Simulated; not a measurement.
# Ru_Si (−1) in a 72-atom cell of SiO2 (P3_121), part 2 of 2

Wanted: the geometry of Ru_Si at charge −1 in SiO2 (P3_121), and the states that it brings. We take a cell of 72 host atoms with 1 Si taken out and 1 Ru put in.

Plane-wave PAW DFT, r2SCAN; relaxation and single points of a defect supercell at fixed charge in a uniform background.

So far: Set-up; Relaxation, r2SCAN.

## 3. Levels and charges at this geometry

Level of this step: plane-wave PAW DFT, r2SCAN; single point of a charged defect supercell on the structure relaxed with r2SCAN; PAW set soft_1.

The relaxed structure is kept and the sampling changed to a 2×2×2 shifted mesh. This run also reports how far each state near the gap is spread, and the spin density at the nuclei.

The sampling is now a 2×2×2 shifted mesh.

qm1_M3.point/input.yaml

```yaml
crystal:
  checkpoint: "../qm1_M3.relax.run"
  host: checkpoint
total_charge: -1
basis:
  ecutwfc: 500
  xc_grid: 2
hamiltonian:
  xc: r2scan
  pseudopotentials: { kind: paw, paw: { folder: soft_1 } }
kpoints:
  mp_grid: { grid: [2, 2, 2], shift: [0.5, 0.5, 0.5] }
magnetization:
  spin_polarized: true
  initial_magnetization: 3
  spin_locking: { lock_magnetization: hard }
scf:
  occupations: { method: fermi_dirac, width: 0.01 }
  max_iter: 80
output:
  forces: true
  eigenvalues: true
  charged_corrections:
    epsilon: [2.49, 2.49, 2.52]
    static_epsilon: [4.64, 4.64, 4.86]
    defect_position: [0.265514, 0.265514, 0.5]
  eigenstates: { localisation: true }
  populations: true
  efg: {}
  band_densities: [{ bands: [v1, v1] }, { bands: [c1, c1] }]
  write_density: true
  write_potential: true
  volumetric_format: npy
  elf: true
checkpoint:
  read: "../qm1_M3.relax.run"
  write: "../qm1_M3.point.run"
  compress: false
  write_wavefunctions: false
  write_every: 100000
```

Started as:

```console
$ dft run input.yaml --threads 4 --pin off --max-ram 15073MiB --backend cpu --events-out ev --progress --plain --runs-dir out
```

Numbers of over 12 decimals in the logs are rounded to 6 here.

Output:

```text
[...]
crystal.checkpoint: the structure is that of <dir>, a `relax` run, at its step 11: its result, under r2scan at a charge of -1 e; 72 atoms read, 1 with a starting moment; crystal.structure_sha256 for this input is
Ru: output.efg is read without spin–orbit coupling, which moves field gradients at and beside such atoms by some per cent and up to a factor of two; PAW files take it under magnetization.noncollinear and magnetization.spin_orbit
[...]
Crystal: 72 atoms, lattice volume = 908.797 Å³
Basis set: ecut = 500 eV, 23025 PW (Γ), exchange–correlation on 144×144×160 points (8 copies of the dense FFT grid, shifted against one another)
Bands: 272, of which v1, the nominal top of the filled ones, is band 199 counted from 1 (198 counted from 0)
Symmetry: 1 space group operations
[...]
k-points: 4 of 8 (time reversal used)
[...]
Stability of the state it starts from, as read at its close in the collinear treatment: not read, because the mixer in use, unlike msr1, does not test its closes by its own steps (another_mixer); its run was given moments
Starting moments: Σ|m| = 3 μB on 1 of 72 sites; this step starts from the density that it was given
[...]
SCF iter   5: F=-47959.631781 eV  HF=-47959.631781 eV  |F-HF|=1.17e-8  |Δ(HF+E_count)|=   9.65e-8  Δρ=1.52e-6 (↑1.34e-6 ↓1.52e-6)  dr2=5.30e-8  dr2_τ=5.78e-10  dr2_m=5.84e-10  M=3.000 μB ∫|m|=3.107 μB  ethr=2.52e-11  ⟨swp⟩=13.1  Hψ=14284  notcnv=0
SCF 1 converged in 5 iterations: F = -47959.631781 eV  dr2 = 5.30e-8
[...]
this state was not tested for a lower state beside it, because the mixer in use, unlike msr1, does not test its closes by its own steps (another_mixer; see scf.mixing.algorithm and scf.lower_state_search)
SCF converged after 5 iterations
Magnetization: 3.0000 μB (200.0000 up, 197.0000 down)
Absolute magnetization: 3.1075 μB (∫|ρ↑−ρ↓|, with the PAW one-centre terms)
[...]
Per-site moments (μB) at R_I (Å): [(1.9046384785714573e-5, 0.665381), (0.000951051, 0.660671), (6.679383897654684e-6, 0.663909), [... 69 left out ...]
Free energy (F): -47959.631781 eV
[...]
Internal energy: -47959.631781 eV  (E = F + TS)
E sigma→0 (E₀):  -47959.631781 eV
Fermi energy:    6.069969 (↑ 6.295848, ↓ 6.069969) eV
[...]
--- Forces (eV/Å), atoms counted from 1 ---
  atom   1  Si    -0.00212518    -0.00179228    -0.00158058
  atom   2  Si    -0.00402928    -0.00290402    -0.00015101
  [... 1 atom left out ...]
  atom   4  O      0.00217588     0.00238047     0.00440612
  [... 4 atoms left out ...]
  atom   9  O      0.00546317    -0.00156458    -0.00470489
  atom  10  Ru    -0.00294872    -0.00401069     0.00051997
  [... 1 atom left out ...]
  atom  12  Si     0.00084236    -0.00622933     0.00035091
  [... 1 atom left out ...]
  atom  14  O     -0.00152953     0.00333946     0.00378258
  atom  15  O     -0.00231562     0.00584095    -0.00214775
  atom  16  O     -0.00166879     0.00199836    -0.00351585
  [... 13 atoms left out ...]
  atom  30  Si    -0.00144809    -0.00699742    -0.00242121
  [... 7 atoms left out ...]
  atom  38  Si    -0.00528637    -0.00200410     0.00148816
  [... 34 atoms left out ...]
  max |Σ_I F_I| component: 1.03e-3 eV/Å
--- PAW observables at the nuclei: V_zz in 10²¹ V/m², potentials from the cell's mean, atoms counted from 1 ---
  [... 2 lines on atoms farther from the defect left out ...]
  atom   2  Si V_zz =    -2.715839   η = 0.2841   by run symmetry: allowed
            electrostatic potential = -1354.660370 V   contact ρ = 12845.648831 e/Å³   contact ρ_s (e/Å³): all electrons +0.000260, valence +0.001671
  [... 2 lines on atoms farther from the defect left out ...]
  atom   4  O  V_zz =    +6.354756   η = 0.8414   by run symmetry: allowed
[...]
atom   9  O  V_zz =    +6.350902   η = 0.6226   by run symmetry: allowed
[...]
atom  10  Ru V_zz =    -4.397339   η = 0.7730   by run symmetry: allowed
[...]
atom  12  Si V_zz =    -2.713450   η = 0.2823   by run symmetry: allowed
[...]
atom  14  O  V_zz =    +6.360785   η = 0.6233   by run symmetry: allowed
[...]
atom  15  O  V_zz =    +9.055692   η = 0.2814   by run symmetry: allowed
[...]
atom  16  O  V_zz =    +6.364595   η = 0.8368   by run symmetry: allowed
[...]
atom  30  Si V_zz =    -2.214257   η = 0.2478   by run symmetry: allowed
[...]
atom  38  Si V_zz =    -2.214449   η = 0.2536   by run symmetry: allowed
[...]
F Makov-Payne    = n/a  (the rows are of the electrons' constant alone; dft place-levels tells what screens the charge)
[...]
--- Band table (eV; the first three rows and the last of 8) ---
[...]
[... further k-points left out ...]
--- Löwdin populations: 72 sites ---
  site symbol       q [e]    m [muB]
     0     Si      2.2042     0.0001
     1     Si      2.2565     0.0037
  [... 1 atom left out ...]
     3      O      6.7759     0.1519
  [... 4 atoms left out ...]
     8      O      6.7776     0.1597
     9     Ru     14.7499     2.3042
  [... 1 atom left out ...]
    11     Si      2.2563     0.0037
  [... 1 atom left out ...]
    13      O      6.7779     0.1596
    14      O      6.7945     0.0010
    15      O      6.7762     0.1519
  [... 13 atoms left out ...]
    29     Si      2.2563     0.0065
  [... 7 atoms left out ...]
    37     Si      2.2564     0.0065
  [... 34 atoms left out ...]
  spilling = 0.013140 (of n_electrons = 397.000000)
--- Band densities, each state counted as filled ---
  window                                       electrons  max residual (eV)  cut levels
  bands: [v1, v1]                    1.000000 + 1.000000             2.3e-4           0
  bands: [c1, c1]                    1.000000 + 1.000000             2.1e-4           0
```

Elapsed: 4.3 min, on 4 threads of Arm Neoverse V1, shared host; peak memory 6.3 GiB.

The column dr2 measures how far the density is from self-consistency, as an energy; F and HF (Harris–Foulkes) agree once it is small.

Under r2SCAN at a 2×2×2 shifted mesh the largest force component on this structure is 0.01 eV/Å.

States next to the filling edge at the first k-point, on the run's own zero (eigenstates.tsv). The participation number counts the atoms that a state is spread over, of 72; bands count from 0.

| spin | band | energy (eV) | occupation | participation | largest share on | share |
| --- | --- | --- | --- | --- | --- | --- |
| down | 191 | 2.218 | 1.00 | 26.1 | O14 | 0.10 |
| down | 192 | 2.245 | 1.00 | 15.0 | O9 | 0.16 |
| down | 193 | 2.380 | 1.00 | 9.7 | O9 | 0.20 |
| down | 194 | 2.570 | 1.00 | 7.9 | O14 | 0.23 |
| down | 195 | 2.873 | 1.00 | 5.5 | O4 | 0.28 |
| down | 196 | 5.291 | 1.00 | 1.7 | Ru10 | 0.75 |
| down | 197 | 6.849 | 0.00 | 2.0 | Ru10 | 0.69 |
| down | 198 | 7.437 | 0.00 | 2.0 | Ru10 | 0.70 |
| down | 199 | 7.512 | 0.00 | 2.0 | Ru10 | 0.71 |
| down | 200 | 8.524 | 0.00 | 2.8 | Ru10 | 0.58 |
| down | 201 | 9.626 | 0.00 | 66.8 | O61 | 0.02 |
| up | 194 | 2.337 | 1.00 | 11.2 | O14 | 0.19 |
| up | 195 | 2.598 | 1.00 | 6.5 | O4 | 0.26 |
| up | 196 | 4.409 | 1.00 | 2.9 | Ru10 | 0.56 |
| up | 197 | 4.535 | 1.00 | 2.0 | Ru10 | 0.69 |
| up | 198 | 4.974 | 1.00 | 3.0 | Ru10 | 0.54 |
| up | 199 | 4.991 | 1.00 | 2.9 | Ru10 | 0.55 |
| up | 200 | 7.596 | 0.00 | 2.9 | Ru10 | 0.57 |
| up | 201 | 9.583 | 0.00 | 67.0 | Ru10 | 0.02 |
| up | 202 | 10.218 | 0.00 | 52.5 | O34 | 0.04 |
| up | 203 | 10.309 | 0.00 | 54.1 | Ru10 | 0.05 |
| up | 204 | 10.495 | 0.00 | 63.4 | O5 | 0.03 |

Under r2SCAN at the first k-point of a 2×2×2 shifted mesh, the highest filled state is spin down, spread over 2 of 72 atoms, and the lowest empty one, 1.56 eV above it, is spin down, spread over 2 of 72 atoms.

Valence electrons by atom (Löwdin), nearest atoms first, with the excess over far atoms of the same element, which can also hold differences between inequivalent host sites (the log counts sites from 0):

| atom | distance from the centre (Å) | electrons | excess |
| --- | --- | --- | --- |
| Ru10 | 0.05 | 14.750 | - |
| O16 | 1.91 | 6.776 | -0.019 |
| O4 | 1.91 | 6.776 | -0.019 |
| O14 | 1.98 | 6.778 | -0.017 |
| O9 | 1.98 | 6.778 | -0.018 |
| Si2 | 3.05 | 2.256 | 0.051 |
| Si12 | 3.05 | 2.256 | 0.051 |
| Si30 | 3.12 | 2.256 | 0.051 |

The largest moments in the atoms' spheres: Ru10 1.67, O9 0.11, O14 0.11, O4 0.11, O16 0.11, O35 0.00 μB.

Isotropic hyperfine couplings from the contact spin densities (Fermi contact term with core polarisation, no dipolar part), the largest:

| atom | isotope | distance from the centre (Å) | contact spin density (e/Å³) | A (MHz) |
| --- | --- | --- | --- | --- |
| Ru10 | 101Ru | 0.05 | -8.22 | 93.6 |
| O14 | 17O | 1.98 | 0.279 | -8.3 |
| O9 | 17O | 1.98 | 0.276 | -8.3 |
| O16 | 17O | 1.91 | 0.172 | -5.1 |
| O4 | 17O | 1.91 | 0.171 | -5.1 |
| Si30 | 29Si | 3.12 | 0.0350 | -1.5 |
| Si38 | 29Si | 3.12 | 0.0343 | -1.5 |
| O35 | 17O | 4.36 | 0.0350 | -1.0 |
| O42 | 17O | 4.37 | 0.0346 | -1.0 |
| O45 | 17O | 3.47 | -0.0159 | 0.5 |

Spin density in the ac plane at fractional y = 0.266, through the centre, with atoms of Si and Ru and O within 0.45 Å of it.

Ten even steps from '0' (0.0 e/Å³) to '9' (1.1 e/Å³), each cell a mean:
```
0000000000000000000000000000
0000000000000000000000000000
0000000000000000000000000000
0000000000000000000000000000
0000000000000000000000000000
0000000000000000000000000000
0000000000000000000000000000
0000000000000000000000000000
0000000000000000000000000000
0000000111000000000000000000
0000024773100000000000000000
0000147985100000000000000000
0000037996100000000000000000
0000002541000000000000000000
0000000000000000000000000000
0000000000000000000000000000
0000000000000000000000000000
0000000000000000000000000000
0000000000000000000000000000
0000000000000000000000000000
0000000000000000000000000000
0000000000000000000000000000
0000000000000000000000000000
0000000000000000000000000000
```
Columns run along a (9.8 Å), rows up along c (10.8 Å). Atoms in or near the plane, at fractional coordinates: Si at (0.27, 0.00), Si at (0.00, 0.33), Ru at (0.27, 0.50), Si at (0.01, 0.83), O at (0.43, 0.94), Si at (0.77, 0.99), Si at (0.51, 0.32), O at (0.63, 0.40), O at (0.93, 0.44), Si at (0.77, 0.50), Si at (0.50, 0.83), O at (0.93, 0.93).

ELF in the ac plane at fractional y = 0.266, through the centre, with atoms of Si and Ru and O within 0.45 Å of it. It is the smooth field of the valence electrons, not physical close to the nuclei.

Values, 13 rows by 16 columns, each cell a mean:
```
0.33 0.35 0.69 0.66 0.26 0.68 0.73 0.78 0.32 0.32 0.65 0.58 0.25 0.68 0.71 0.77
0.28 0.60 0.78 0.78 0.29 0.41 0.72 0.70 0.25 0.62 0.79 0.77 0.27 0.48 0.72 0.74
0.32 0.31 0.36 0.34 0.08 0.05 0.16 0.21 0.36 0.33 0.36 0.35 0.08 0.06 0.19 0.21
0.70 0.57 0.10 0.02 0.02 0.01 0.05 0.42 0.76 0.63 0.15 0.02 0.03 0.02 0.04 0.35
0.42 0.24 0.04 0.08 0.09 0.06 0.03 0.21 0.52 0.34 0.05 0.07 0.20 0.15 0.02 0.16
0.04 0.03 0.12 0.30 0.48 0.36 0.21 0.04 0.03 0.02 0.06 0.14 0.22 0.19 0.17 0.16
0.36 0.07 0.26 0.54 0.57 0.52 0.24 0.17 0.06 0.25 0.46 0.35 0.22 0.51 0.73 0.76
0.47 0.25 0.36 0.30 0.36 0.30 0.57 0.63 0.26 0.67 0.76 0.79 0.31 0.62 0.67 0.75
0.20 0.30 0.50 0.42 0.09 0.23 0.56 0.45 0.22 0.47 0.68 0.63 0.17 0.17 0.43 0.40
0.73 0.52 0.13 0.07 0.02 0.03 0.10 0.20 0.53 0.53 0.19 0.05 0.01 0.01 0.06 0.39
0.70 0.53 0.09 0.04 0.12 0.09 0.02 0.34 0.77 0.78 0.33 0.04 0.13 0.07 0.04 0.40
0.16 0.08 0.04 0.13 0.32 0.27 0.05 0.09 0.38 0.34 0.07 0.14 0.35 0.26 0.04 0.05
0.10 0.04 0.14 0.14 0.21 0.26 0.45 0.41 0.09 0.03 0.11 0.14 0.21 0.24 0.41 0.41
```
Columns run along a (9.8 Å), rows up along c (10.8 Å). Atoms in or near the plane, at fractional coordinates: Si at (0.27, 0.00), Si at (0.00, 0.33), Ru at (0.27, 0.50), Si at (0.01, 0.83), O at (0.43, 0.94), Si at (0.77, 0.99), Si at (0.51, 0.32), O at (0.63, 0.40), O at (0.93, 0.44), Si at (0.77, 0.50), Si at (0.50, 0.83), O at (0.93, 0.93).

Valence density in the ac plane at fractional y = 0.266, through the centre, with atoms of Si and Ru and O within 0.45 Å of it. It is the smooth field of the valence electrons, not physical close to the nuclei.

Ten steps, logarithmic in the rise over the least value, from '0' (0 e/Å³) to '9' (10 e/Å³), each cell a mean:
```
2112443224677521123332246775
3235665334688632345543347886
3346775323566533456643235775
2234553211233322345431112343
2223221000012223332210000122
4432100000012344321000000013
4432000000001344320000000013
3321000000001233210000000012
1110011111000111100011110000
0000123432100000000122221000
0000147886310000001222222110
1001268998521000012221134443
3111358997422111234432246886
4212345664443322457653346887
3223333222344433467753234665
2223332111344322455431012333
3332211000122222332210000122
4432100000011234421000000023
4532000000001345531000000013
3321000000001245531000000012
1110011221000123321111110000
0000012332100001100122221000
0000122222211000001123221110
1001122113343210001221223332
```
Columns run along a (9.8 Å), rows up along c (10.8 Å). Atoms in or near the plane, at fractional coordinates: Si at (0.27, 0.00), Si at (0.00, 0.33), Ru at (0.27, 0.50), Si at (0.01, 0.83), O at (0.43, 0.94), Si at (0.77, 0.99), Si at (0.51, 0.32), O at (0.63, 0.40), O at (0.93, 0.44), Si at (0.77, 0.50), Si at (0.50, 0.83), O at (0.93, 0.93).

## 4. Outcome

```yaml
charge: −1
total_moment: 3.00 μB, locked in the input
energy_gained_in_the_first_finished_relaxation_of_this_state_as_set_up: 14.64 eV, from the randomly displaced start
largest_displacement_from_the_ideal_sites: 0.77 Å
neighbours_of_ru10: O 1.94, O 1.94, O 1.95, O 1.95, Si 3.08, Si 3.08, Si 3.10, Si 3.10 Å
move_of_ru10_off_its_site: 0.06 Å
highest_filled_state_at_the_first_k_point: spin down, spread over 2 of 72 atoms
lowest_empty_state_at_the_first_k_point: 1.56 eV above it, spin down, spread over 2 of 72 atoms
largest_moment_in_an_atom_s_sphere: 1.67 μB on Ru10
largest_contact_hyperfine_coupling: 94 MHz (101Ru, Ru10)
```

**Reading.** At charge −1 the cell relaxes by 14.64 eV from its start (a figure that depends in part on that start) in its first finished relaxation; after the last one (r2SCAN) atoms stand up to 0.77 Å from the ideal sites; at the first k-point the highest filled state is spread over 2 of 72 atoms and the lowest empty one lies 1.56 eV above it. The energy fell by 14.644 eV from the randomly displaced start; against the sites as typed, O9 ends farthest off, by 0.77 Å, once the mean shift is taken out. Keep in mind: r2SCAN makes the gap too small and tends to spread out bound carriers; spin–orbit coupling, which can matter with heavy atoms, is left out.

[Logs are printed without paths, hosts, clocks, repeated set-up lines and the standing remarks that a program may print on its own settings, such as how far it seeks lower states.]

[Hosts, paths, dates, database ids (printed as entryN), source tags and the programs' standing remarks are cut or masked in the printed files.]

[A defect's name tells the site on which it was built; relaxed atoms can leave that site.]

[For some hosts the program warned that the k-mesh of the response run may be too coarse for force constants and the static dielectric constant; such warnings are not shown here.]
